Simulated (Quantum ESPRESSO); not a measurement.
# CaF2 (Fm-3m): a volume series of phonon spectra, part 4 of 8

Wanted: mode Grüneisen parameters of CaF2 and a free-energy fit over volumes.

Experimental results on record:
- heat capacity C_P per formula unit 68.7 J/mol/K near room temperature (given in “High-Throughput Prediction of Finite-Temperature Properties using the Quasi-Harmonic Approximation”, 2016, arXiv:1603.06924)

Quantum ESPRESSO 7.5; DFT PBE, scalar-relativistic, plane waves, GBRV ultrasoft pseudopotentials.

So far. Step 3 (Finding the static equilibrium): After the last step pw.x solved the final cell once more on a basis chosen for it, which moves the energy without moving the atoms. Step 4 (Ground state at this cell): On a basis chosen for the relaxed cell the pressure is 0.015 GPa, small enough for phonons.

## Step 5: Born charges and dielectric tensor

In a polar crystal the Born charges and ε∞ give the long-range dipole term that a finite supercell misses. They are those of this k-mesh and were not tested on a denser one; where the gap is small they converge slowly, and the LO modes with them.

ph.in

```
phonons
&inputph
   prefix = 'x'
   outdir = './tmp'
   fildyn = 'x.dyn'
   tr2_ph = 1.0d-18
   epsil = .true.
/
0.000000000 0.000000000 0.000000000
```

scf.in

```
&control
   calculation = 'scf'
   prefix = 'x'
   outdir = './tmp'
   pseudo_dir = './pseudo'
   tprnfor = .true.
   tstress = .true.
/
&system
   ibrav = 0
   nat = 3
   ntyp = 2
   ecutwfc = 45.0
   ecutrho = 270.0
   occupations = 'fixed'
   nbnd = 14
/
&electrons
   conv_thr = 1.0d-12
   mixing_beta = 0.7
   electron_maxstep = 100
/
ATOMIC_SPECIES
 Ca     40.0780  Ca.upf
 F      18.9984  F.upf
CELL_PARAMETERS angstrom
     0.000000000    2.754316195    2.754316195
     2.754316195    0.000000000    2.754316195
     2.754316195    2.754316195    0.000000000
ATOMIC_POSITIONS crystal
 Ca     0.000000000   0.000000000   0.000000000
 F      0.250000000   0.250000000   0.250000000
 F      0.750000000   0.750000000   0.750000000
K_POINTS automatic
 8 8 8 0 0 0
```

Command:

```bash
$ OMP_NUM_THREADS=1 mpirun -n 4 ph.x -nk 4 -in ph.in > ph.out
```

The program printed:

```text
[banner, memory and clock lines left out]
Program PHONON v.7.5

     ./tmp/x.save/

     IMPORTANT: XC functional enforced from input :
     Exchange-correlation= PBE
                           (   1   4   3   4   0   0   0)
     Any further DFT definition will be discarded
     Please, verify this is what you really want

     G-vector sticks info

     Check: negative core charge=   -0.000001
     Reading collected, re-writing distributed wavefunctions in ./tmp/

     Number and degeneracy of irreps per q-point
       N         xq(1)         xq(2)         xq(3)   N irreps
       1   0.000000000   0.000000000   0.000000000       3
        3   3   3

     Calculation of q =    0.0000000   0.0000000   0.0000000

     phonons

     bravais-lattice index     =            0
     lattice parameter (alat)  =       7.3608  a.u.
     unit-cell volume          =     282.0123 (a.u.)^3
     number of atoms/cell      =            3
     number of atomic types    =            2
     kinetic-energy cut-off    =      45.0000  Ry
     charge density cut-off    =     270.0000  Ry
     convergence threshold     =      1.0E-18
     beta                      =       0.7000
     number of iterations used =            4
     Exchange-correlation= PBE
                           (   1   4   3   4   0   0   0)

     celldm(1)=    7.36084  celldm(2)=    0.00000  celldm(3)=    0.00000
     celldm(4)=    0.00000  celldm(5)=    0.00000  celldm(6)=    0.00000

     crystal axes: (cart. coord. in units of alat)
               a(1) = (  0.0000  0.7071  0.7071 )
               a(2) = (  0.7071  0.0000  0.7071 )
               a(3) = (  0.7071  0.7071  0.0000 )

     reciprocal axes: (cart. coord. in units 2 pi/alat)
               b(1) = ( -0.7071  0.7071  0.7071 )
               b(2) = (  0.7071 -0.7071  0.7071 )
               b(3) = (  0.7071  0.7071 -0.7071 )

     Atoms inside the unit cell:

     Cartesian axes

     site n.  atom      mass           positions (alat units)
        1  Ca     40.0780   tau(    1) = (    0.00000    0.00000    0.00000  )
        2  F      18.9984   tau(    2) = (    0.35355    0.35355    0.35355  )
        3  F      18.9984   tau(    3) = (    1.06066    1.06066    1.06066  )

     Computing dynamical matrix for
                    q = (   0.0000000   0.0000000   0.0000000 )

     49 Sym.Ops. (with q -> -q+G )

     G cutoff =  370.5607  (  21187 G-vectors)     FFT grid: ( 40, 40, 40)
     G cutoff =  247.0405  (  11575 G-vectors)  smooth grid: ( 32, 32, 32)
     number of k points=    29
                       cart. coord. in units 2pi/alat
        k(    1) = (   0.0000000   0.0000000   0.0000000), wk =   0.0039062
        k(    2) = (   0.0883883   0.0883883  -0.0883883), wk =   0.0312500
        k(    3) = (   0.1767767   0.1767767  -0.1767767), wk =   0.0312500
        k(    4) = (   0.2651650   0.2651650  -0.2651650), wk =   0.0312500
        k(    5) = (  -0.3535534  -0.3535534   0.3535534), wk =   0.0156250
        k(    6) = (   0.1767767   0.0000000   0.0000000), wk =   0.0234375
        k(    7) = (   0.2651650   0.0883883  -0.0883883), wk =   0.0937500
        k(    8) = (   0.3535534   0.1767767  -0.1767767), wk =   0.0937500
        k(    9) = (  -0.2651650  -0.4419417   0.4419417), wk =   0.0937500
        k(   10) = (  -0.1767767  -0.3535534   0.3535534), wk =   0.0937500
        k(   11) = (  -0.0883883  -0.2651650   0.2651650), wk =   0.0937500
        k(   12) = (   0.0000000  -0.1767767   0.1767767), wk =   0.0468750
        k(   13) = (   0.3535534   0.0000000   0.0000000), wk =   0.0234375
        k(   14) = (   0.4419417   0.0883883  -0.0883883), wk =   0.0937500
        k(   15) = (  -0.1767767  -0.5303301   0.5303301), wk =   0.0937500
        k(   16) = (  -0.0883883  -0.4419417   0.4419417), wk =   0.0937500
[...]
k(   22) = (   0.3535534   0.1767767   0.0000000), wk =   0.0937500
        k(   23) = (  -0.2651650  -0.4419417   0.6187184), wk =   0.1875000
        k(   24) = (  -0.1767767  -0.3535534   0.5303301), wk =   0.0937500
        k(   25) = (  -0.1767767  -0.5303301   0.7071068), wk =   0.0937500
        k(   26) = (  -0.0883883  -0.4419417   0.6187184), wk =   0.1875000
        k(   27) = (   0.0000000  -0.3535534   0.5303301), wk =   0.0937500
        k(   28) = (  -0.7071068   0.1767767  -0.0000000), wk =   0.0468750
        k(   29) = (  -0.7071068   0.3535534   0.0000000), wk =   0.0234375

     PseudoPot. # 1 for Ca read from file:
     ./pseudo/Ca.upf
     Pseudo is Ultrasoft + core correction, Zval = 10.0
     Using radial grid of  845 points,  6 beta functions with:
                l(1) =   0
                l(2) =   0
                l(3) =   1
                l(4) =   1
                l(5) =   2
                l(6) =   2
     Q(r) pseudized with  8 coefficients,  rinner =    1.500   1.500   1.500
                                                       1.500   1.500

     PseudoPot. # 2 for F  read from file:
     ./pseudo/F.upf
     Pseudo is Ultrasoft, Zval =  7.0
     Using radial grid of  799 points,  4 beta functions with:
                l(1) =   0
                l(2) =   0
                l(3) =   1
                l(4) =   1
     Q(r) pseudized with  8 coefficients,  rinner =    0.950   0.950   0.950

     Mode symmetry, O_h (m-3m)  point group:

     Electric field:
     Dielectric constant
     Born effective charges as d Force / d E

     Atomic displacements:
     There are    3 irreducible representations

     Representation     1      3 modes -  To be done

     Representation     2      3 modes -  To be done

     Representation     3      3 modes -  To be done

     Alpha used in Ewald sum =   2.6000

     Electric Fields Calculation

      thresh= 1.000E-02 alpha_mix =  0.700 |ddv_scf|^2 =  2.998E-08

      thresh= 1.732E-05 alpha_mix =  0.700 |ddv_scf|^2 =  3.470E-09

      thresh= 5.890E-06 alpha_mix =  0.700 |ddv_scf|^2 =  3.144E-10

      thresh= 1.773E-06 alpha_mix =  0.700 |ddv_scf|^2 =  3.527E-12

      thresh= 1.878E-07 alpha_mix =  0.700 |ddv_scf|^2 =  3.151E-14

      thresh= 1.775E-08 alpha_mix =  0.700 |ddv_scf|^2 =  2.502E-16

      thresh= 1.582E-09 alpha_mix =  0.700 |ddv_scf|^2 =  1.200E-17

      thresh= 3.465E-10 alpha_mix =  0.700 |ddv_scf|^2 =  4.342E-20

     End of electric fields calculation

          Dielectric constant in cartesian axis

          (       2.255815604       0.000000000       0.000000000 )
          (       0.000000000       2.255815604       0.000000000 )
          (       0.000000000       0.000000000       2.255815604 )

          Effective charges (d Force / dE) in cartesian axis without acoustic sum rule applied (asr)

           atom    1  Ca    Mean Z*:        2.36207
      Ex  (        2.36207       -0.00000       -0.00000 )
      Ey  (       -0.00000        2.36207        0.00000 )
      Ez  (       -0.00000       -0.00000        2.36207 )
           atom    2  F     Mean Z*:       -1.18027
      Ex  (       -1.18027       -0.00000       -0.00000 )
      Ey  (       -0.00000       -1.18027       -0.00000 )
      Ez  (       -0.00000       -0.00000       -1.18027 )
           atom    3  F     Mean Z*:       -1.18027
      Ex  (       -1.18027       -0.00000       -0.00000 )
      Ey  (       -0.00000       -1.18027       -0.00000 )
      Ez  (       -0.00000        0.00000       -1.18027 )

          Effective charges Sum: Mean:        0.00153
              0.00153       -0.00000       -0.00000
             -0.00000        0.00153       -0.00000
             -0.00000       -0.00000        0.00153

          Effective charges (d Force / dE) in cartesian axis with asr applied:
           atom    1  Ca    Mean Z*:        2.36156
      E*x (        2.36156        0.00000        0.00000 )
      E*y (        0.00000        2.36156        0.00000 )
      E*z (        0.00000        0.00000        2.36156 )
           atom    2  F     Mean Z*:       -1.18078
      E*x (       -1.18078        0.00000       -0.00000 )
      E*y (        0.00000       -1.18078       -0.00000 )
      E*z (       -0.00000       -0.00000       -1.18078 )
           atom    3  F     Mean Z*:       -1.18078
      E*x (       -1.18078       -0.00000       -0.00000 )
      E*y (       -0.00000       -1.18078        0.00000 )
      E*z (       -0.00000        0.00000       -1.18078 )

     Representation #   1 modes #   1   2   3

     Self-consistent Calculation

      thresh= 1.000E-02 alpha_mix =  0.700 |ddv_scf|^2 =  1.087E-06

      thresh= 1.043E-04 alpha_mix =  0.700 |ddv_scf|^2 =  6.204E-10

      thresh= 2.491E-06 alpha_mix =  0.700 |ddv_scf|^2 =  2.539E-11

      thresh= 5.039E-07 alpha_mix =  0.700 |ddv_scf|^2 =  7.083E-13

      thresh= 8.416E-08 alpha_mix =  0.700 |ddv_scf|^2 =  1.245E-15

      thresh= 3.529E-09 alpha_mix =  0.700 |ddv_scf|^2 =  8.417E-18

      thresh= 2.901E-10 alpha_mix =  0.700 |ddv_scf|^2 =  3.365E-19

     End of self-consistent calculation

     Convergence has been achieved

     Representation #   2 modes #   4   5   6

     Self-consistent Calculation

      thresh= 1.000E-02 alpha_mix =  0.700 |ddv_scf|^2 =  6.299E-07

[...]
End of self-consistent calculation

     Convergence has been achieved

     Representation #   3 modes #   7   8   9

     Self-consistent Calculation

      thresh= 1.000E-02 alpha_mix =  0.700 |ddv_scf|^2 =  1.104E-06

      thresh= 1.051E-04 alpha_mix =  0.700 |ddv_scf|^2 =  1.088E-07

      thresh= 3.298E-05 alpha_mix =  0.700 |ddv_scf|^2 =  7.739E-10

      thresh= 2.782E-06 alpha_mix =  0.700 |ddv_scf|^2 =  2.197E-12

      thresh= 1.482E-07 alpha_mix =  0.700 |ddv_scf|^2 =  1.928E-14

      thresh= 1.388E-08 alpha_mix =  0.700 |ddv_scf|^2 =  4.975E-16

      thresh= 2.230E-09 alpha_mix =  0.700 |ddv_scf|^2 =  3.991E-18

      thresh= 1.998E-10 alpha_mix =  0.700 |ddv_scf|^2 =  7.323E-20

     End of self-consistent calculation

     Convergence has been achieved

     Number of q in the star =    1
     List of q in the star:
          1   0.000000000   0.000000000   0.000000000

          Dielectric constant in cartesian axis

          (       2.255815604       0.000000000       0.000000000 )
          (       0.000000000       2.255815604       0.000000000 )
          (       0.000000000       0.000000000       2.255815604 )

          Effective charges (d Force / dE) in cartesian axis without acoustic sum rule applied (asr)

           atom    1  Ca    Mean Z*:        2.36207
      Ex  (        2.36207       -0.00000       -0.00000 )
      Ey  (       -0.00000        2.36207        0.00000 )
      Ez  (       -0.00000       -0.00000        2.36207 )
           atom    2  F     Mean Z*:       -1.18027
      Ex  (       -1.18027       -0.00000       -0.00000 )
      Ey  (       -0.00000       -1.18027       -0.00000 )
      Ez  (       -0.00000       -0.00000       -1.18027 )
           atom    3  F     Mean Z*:       -1.18027
      Ex  (       -1.18027       -0.00000       -0.00000 )
      Ey  (       -0.00000       -1.18027       -0.00000 )
      Ez  (       -0.00000        0.00000       -1.18027 )

          Effective charges Sum: Mean:        0.00153
              0.00153       -0.00000       -0.00000
             -0.00000        0.00153       -0.00000
             -0.00000       -0.00000        0.00153

          Effective charges (d Force / dE) in cartesian axis with asr applied:
           atom    1  Ca    Mean Z*:        2.36156
      E*x (        2.36156        0.00000        0.00000 )
      E*y (        0.00000        2.36156        0.00000 )
      E*z (        0.00000        0.00000        2.36156 )
           atom    2  F     Mean Z*:       -1.18078
      E*x (       -1.18078        0.00000       -0.00000 )
      E*y (        0.00000       -1.18078       -0.00000 )
      E*z (       -0.00000       -0.00000       -1.18078 )
           atom    3  F     Mean Z*:       -1.18078
      E*x (       -1.18078       -0.00000       -0.00000 )
      E*y (       -0.00000       -1.18078        0.00000 )
      E*z (       -0.00000        0.00000       -1.18078 )

     Diagonalizing the dynamical matrix

     q = (    0.000000000   0.000000000   0.000000000 )

 **************************************************************************
     freq (    1) =       0.291149 [THz] =       9.711671 [cm-1]
     freq (    2) =       0.291149 [THz] =       9.711671 [cm-1]
     freq (    3) =       0.291149 [THz] =       9.711671 [cm-1]
     freq (    4) =       6.876432 [THz] =     229.373072 [cm-1]
     freq (    5) =       6.876432 [THz] =     229.373072 [cm-1]
     freq (    6) =       6.876432 [THz] =     229.373072 [cm-1]
     freq (    7) =       9.182739 [THz] =     306.303205 [cm-1]
     freq (    8) =       9.182739 [THz] =     306.303205 [cm-1]
     freq (    9) =       9.182739 [THz] =     306.303205 [cm-1]
 **************************************************************************

     Mode symmetry, O_h (m-3m)  point group:

     freq (   1-   3) =          9.7  [cm-1]   --> T_1u G_15  G_4- I
     freq (   4-   6) =        229.4  [cm-1]   --> T_1u G_15  G_4- I
     freq (   7-   9) =        306.3  [cm-1]   --> T_2g G_25' G_5+ R
```

Elapsed: 2.1 min, on 4 MPI ranks of Arm Neoverse N1, shared host; 8.2 min of CPU time.

ε∞:

```
2.26 0.00 0.00
0.00 2.26 0.00
0.00 0.00 2.26
```

Born charge (rows field, columns displacement), before the sum rule (e), principal values of the symmetric part by kind of site:

| atom | atoms with these values | low | middle | high | mean |
| --- | --- | --- | --- | --- | --- |
| Ca1 | 1 | 2.36 | 2.36 | 2.36 | 2.36 |
| F2 | 2 | -1.18 | -1.18 | -1.18 | -1.18 |

In full for F2:

```
-1.18  0.00  0.00
 0.00 -1.18  0.00
 0.00  0.00 -1.18
```

The Born charges sum to zero within 0.0015 e; the rest is removed before use. Acoustic frequencies in this log differ from zero by the error of the sum rule, which ph.x does not impose.

(Part 4 of 8 ends here.)

[Logs are printed without paths, hosts, clocks, repeated set-up lines and the standing remarks that a program may print on its own settings, such as how far it seeks lower states.]

[Hosts, paths, dates, database ids (printed as entryN), source tags and the programs' standing remarks are cut or masked in the printed files.]

[A step with changed settings may run another functional than the one named; its input shows which.]

[Of the runs on displaced cells, only some may be shown.]
